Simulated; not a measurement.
# Lattice dynamics of WSe2 (P6_3/mmc), part 2 of 2

Aim: the vibrations of WSe2 (P6_3/mmc), their spectra, and whether the structure is stable.

DFT PBEsol, scalar-relativistic, plane waves, PAW; PAW set soft_1.

So far. Step 3 (Relaxing to small forces for the phonons): The largest force component left is 0.028 meV/Å and the pressure is 0.001 GPa, within the tolerances set. The cell now holds 20.42 Å³/atom. The relaxed cell has a = 3.271, c = 13.225 Å (conventional setting).

The database entry behind the starting cell differs from later determinations by our own check (a about 0.2 % long), so it need not match the best structure at ambient conditions.

### Step 4. Linear response at the zone centre

The zone centre is the only wavevector solved here; it holds the modes that light can see, as far as symmetry allows. No field response is asked.

Input file input.yaml:

```yaml
crystal:
  lattice:
    - [3.2710351942, 0.0, 0.0]
    - [-1.6355175971, 2.8327995749, 0.0]
    - [0.0, 0.0, 13.2250078178]
  atoms:
    - { symbol: W, position: [0.3333333333, 0.6666666667, 0.25] }
    - { symbol: W, position: [0.6666666667, 0.3333333333, 0.75] }
    - { symbol: Se, position: [0.3333333333, 0.6666666667, 0.6234061308] }
    - { symbol: Se, position: [0.6666666667, 0.3333333333, 0.1234061308] }
    - { symbol: Se, position: [0.3333333333, 0.6666666667, 0.8765938692] }
    - { symbol: Se, position: [0.6666666667, 0.3333333333, 0.3765938692] }
kpoints:
  mp_grid: { grid: [9, 9, 2] }
hamiltonian:
  xc: pbesol
  pseudopotentials: { kind: paw, paw: { folder: soft_1 }, xc_functional: pbe }
scf:
  occupations: { method: fixed }
output:
  eigenvalues: true
phonons:
  method: dfpt
```

Run with:

```bash
$ dft run input.yaml --threads 4 --pin off --max-ram 8192MiB --backend cpu --events-out ev --progress --plain --runs-dir out
```

Numbers of over 12 decimals in the logs are rounded to 6 here.

Output:

```text
[...]
Crystal: 6 atoms, lattice volume = 122.545 Å³
Basis set: ecut = 420 eV, 2457 PW (Γ), exchange–correlation on 48×48×180 points (8 copies of the dense FFT grid, shifted against one another)
Bands: 56, of which v1, the nominal top of the filled ones, is band 46 counted from 1 (45 counted from 0)
Symmetry: 24 space group operations
k-points: 50 of 162 (irreducible under 2 space group operations, time reversal used)
[...]
SCF iter   1: F=—  HF=-42216.807480 eV  |F-HF|=—  |Δ(HF+E_count)|=         —  Δρ=3.70e-2  dr2=6.25e0  ethr=3.10e-3  ⟨swp⟩=4.8  Hψ=8623  notcnv=0  defer=312
[...]
SCF iter  12: F=-42215.600214 eV  HF=-42215.600214 eV  |F-HF|=1.46e-11  |Δ(HF+E_count)|=  2.91e-11  Δρ=6.60e-8  dr2=6.10e-12  ethr=1.00e-12  ⟨swp⟩=6.0  Hψ=12423  notcnv=0
SCF 1 converged in 12 iterations: F = -42215.600214 eV  dr2 = 6.10e-12
[...]
DFPT response loops at Γ: preconditioner auto → Resta (q_TF=auto, 2.601 Å⁻¹)  ε∞=7.3 (no band partly filled); β = 1.00, the filter's whole step (`scf.mixing.beta` (0.50) is not read by the response loops at its default; to damp them type it under 1.00, their step now; it binds the ground state too); Broyden in place of MSR1
SCF converged after 12 iterations
Free energy (F): -42215.600214 eV
[...]
Internal energy: -42215.600214 eV  (E = F + TS)
E sigma→0 (E₀):  -42215.600214 eV
Fermi energy:    12.194405 eV
[...]
--- Band table (eV; the first three rows and the last of 50) ---
  k-point 0: bands = [... 42 lower, 10.8166, 11.0064, 11.1106, 12.1944, 14.9975, 14.9975, 15.0370, 15.0370, ... 6 higher]
  k-point 1: bands = [... 42 lower, 10.7966, 10.7966, 11.9542, 11.9542, 15.0055, 15.0055, 15.0055, 15.0055, ... 6 higher]
  k-point 2: bands = [... 42 lower, 10.6759, 11.1527, 11.3246, 11.9281, 14.4283, 14.6450, 14.7681, 14.7742, ... 6 higher]
  k-point 49: bands = [... 42 lower, 10.2308, 10.2308, 11.3177, 11.3177, 13.7978, 13.7978, 14.7588, 14.7588, ... 6 higher]
--- Phonons (Γ-DFPT): 4 representative perturbations + reference, on 50 of 162 k-points (Σ response iterations 15) ---
  k mesh reduced under 2 symmetry operations, with k and −k counted as one. Each operation leaves every solved perturbation unchanged. A smaller set is not used because it would not reduce the number of displacements times k-points to solve
  ASR residual: 7.248e-5 → 0.000e0 eV/Å²; symmetrization residual: 6.754e-5 eV/Å²
  ASR residual per site (eV/Å²): 7.25e-5 7.25e-5 3.85e-5 3.85e-5 3.85e-5 3.85e-5
  Γ frequencies (cm⁻¹): 0.00 0.00 0.00 19.27 19.27 26.65 172.68 172.68 173.70 173.70 245.52 245.52 245.57 245.57 246.85 247.82 305.03 306.42
  non-analytic LO–TO correction: not included (Born effective charges unavailable; polar crystals: no LO–TO splitting at Γ)
```

It took 2.6 min on 4 threads of Intel Xeon at 2.50GHz (Skylake/Cascade Lake), shared host; peak memory 1.4 GiB; 6.2 min of CPU time.

This step gave:

- sum-rule residual before enforcement: 7.25e-5 eV/Å²
- point group: 6/mmm
- highest optical mode at the zone centre (no LO-TO term): 306.4 cm⁻¹
- lowest optical zone-centre mode: 19.27 cm⁻¹

Without the LO-TO term. Patterns of degenerate modes are one choice out of their space. The modes at Γ (shares of kinetic energy by element, %):

| mode | frequency (cm⁻¹) | symmetry | W % | Se % |
| --- | --- | --- | --- | --- |
| 1 | 0.0 | acoustic | 54 | 46 |
| 2 | 0.0 | acoustic | 54 | 46 |
| 3 | 0.0 | acoustic | 54 | 46 |
| 4 | 19.3 | E2g | 54 | 46 |
| 5 | 19.3 | E2g | 54 | 46 |
| 6 | 26.6 | B1g | 54 | 46 |
| 7 | 172.7 | E2u | 0 | 100 |
| 8 | 172.7 | E2u | 0 | 100 |
| 9 | 173.7 | E1g | 0 | 100 |
| 10 | 173.7 | E1g | 0 | 100 |
| 11 | 245.5 | E2g | 46 | 54 |
| 12 | 245.5 | E2g | 46 | 54 |
| 13 | 245.6 | E1u | 46 | 54 |
| 14 | 245.6 | E1u | 46 | 54 |
| 15 | 246.8 | B2u | 0 | 100 |
| 16 | 247.8 | A1g | 0 | 100 |
| 17 | 305.0 | A2u | 46 | 54 |
| 18 | 306.4 | B1g | 46 | 54 |

Displacements in mode 5 (19.3 cm⁻¹), the largest set to 1:
```
W1  -1.00 -0.12  0.00
W2   1.00  0.12  0.00
Se3  1.00  0.12  0.00
Se4 -1.00 -0.12  0.00
Se5  1.00  0.12  0.00
Se6 -1.00 -0.12  0.00
```

Displacements in mode 18 (306.4 cm⁻¹), the largest set to 1:
```
W1   0.00  0.00  0.86
W2   0.00  0.00 -0.86
Se3  0.00  0.00  1.00
Se4  0.00  0.00 -1.00
Se5  0.00  0.00  1.00
Se6  0.00  0.00 -1.00
```

Before it was imposed, the acoustic sum rule was missed by 7.2e-5 eV/Å². Small misses are needed for a sound result but don't prove that mesh and cutoff are converged. The lowest optical mode is real, 19.3 cm⁻¹.

### Step 5. Summary of results

* space group after relaxation (within 0.01 Å): P6_3/mmc
* volume per atom: 20.4 Å³
* gap on the k-mesh: 1.14 eV
* highest optical mode at the zone centre (no LO-TO term): 306 cm⁻¹
* lowest optical zone-centre mode: 19.3 cm⁻¹
* imaginary modes at Γ (the only wavevector solved): none

**Reading.** The structure is stable against zone-centre distortions, since no mode there is imaginary; other wavevectors were not solved, so zone-boundary instabilities are untested. Without the field, the optical modes at Γ span 19 to 306 cm⁻¹. No dispersion was computed. Spin-orbit coupling is left out, which can matter for the heavy elements here. The PAW files were made for PBE and serve the other functionals too. These are harmonic frequencies at zero temperature: anharmonic shifts, linewidths and thermal expansion are left out.

Comparison with the measured values:

| quantity | measured | PBEsol, PAW; PAW set soft_1 |
| --- | --- | --- |
| lattice constant c (Å) | 12.96 | 13.225 (+2.0 %) |
| band gap (gap on the k-mesh) (eV) | 1.3 | 1.14 (-0.16 eV) |
| Raman mode, E2g interlayer shear mode (cm⁻¹) | 24 | 19 (-19.7 %) |
| Raman mode, E1g at Gamma (cm⁻¹) | 176 | 174 (-1.3 %) |
| Raman mode, overlapped E2g and A1g at … (cm⁻¹) | 250 | 246 (-1.8 %) |

Measured values from pmc:4877596 (2016), pmc:6684652 (2019) and pmc:11325308 (2024).

Verdict: Measured modes were matched to the nearest mode of that symmetry; at PBEsol, PAW; PAW set soft_1, 3 of them have a partner, and the computed frequencies miss them by 7.6 % on average (mean signed -7.6 %), which is a clear miss. The lattice constant c is off by +2.0 %: a clear miss. The band gap is off by -0.16 eV. The computed gap is read on a k-mesh, which can miss the band edges. Spin-orbit coupling, left out here, can change the gap with such heavy elements. Zero-point and thermal motion shift the measured gap. The grades are ours: good and fair within 0.8 and 2 % for the lattice constant c and 3 and 7 % for the Raman mode. Zero-point motion and thermal expansion (measured at up to 300 K) are not in the computed lattice constants and Raman mode. As a rule both would widen the computed cell, so the excess over experiment is if anything larger than shown.

[Logs are printed without paths, hosts, clocks, repeated set-up lines and the standing remarks that a program may print on its own settings, such as how far it seeks lower states.]

[Hosts, paths, dates, database ids (printed as entryN), source tags and the programs' standing remarks are cut or masked in the printed files.]
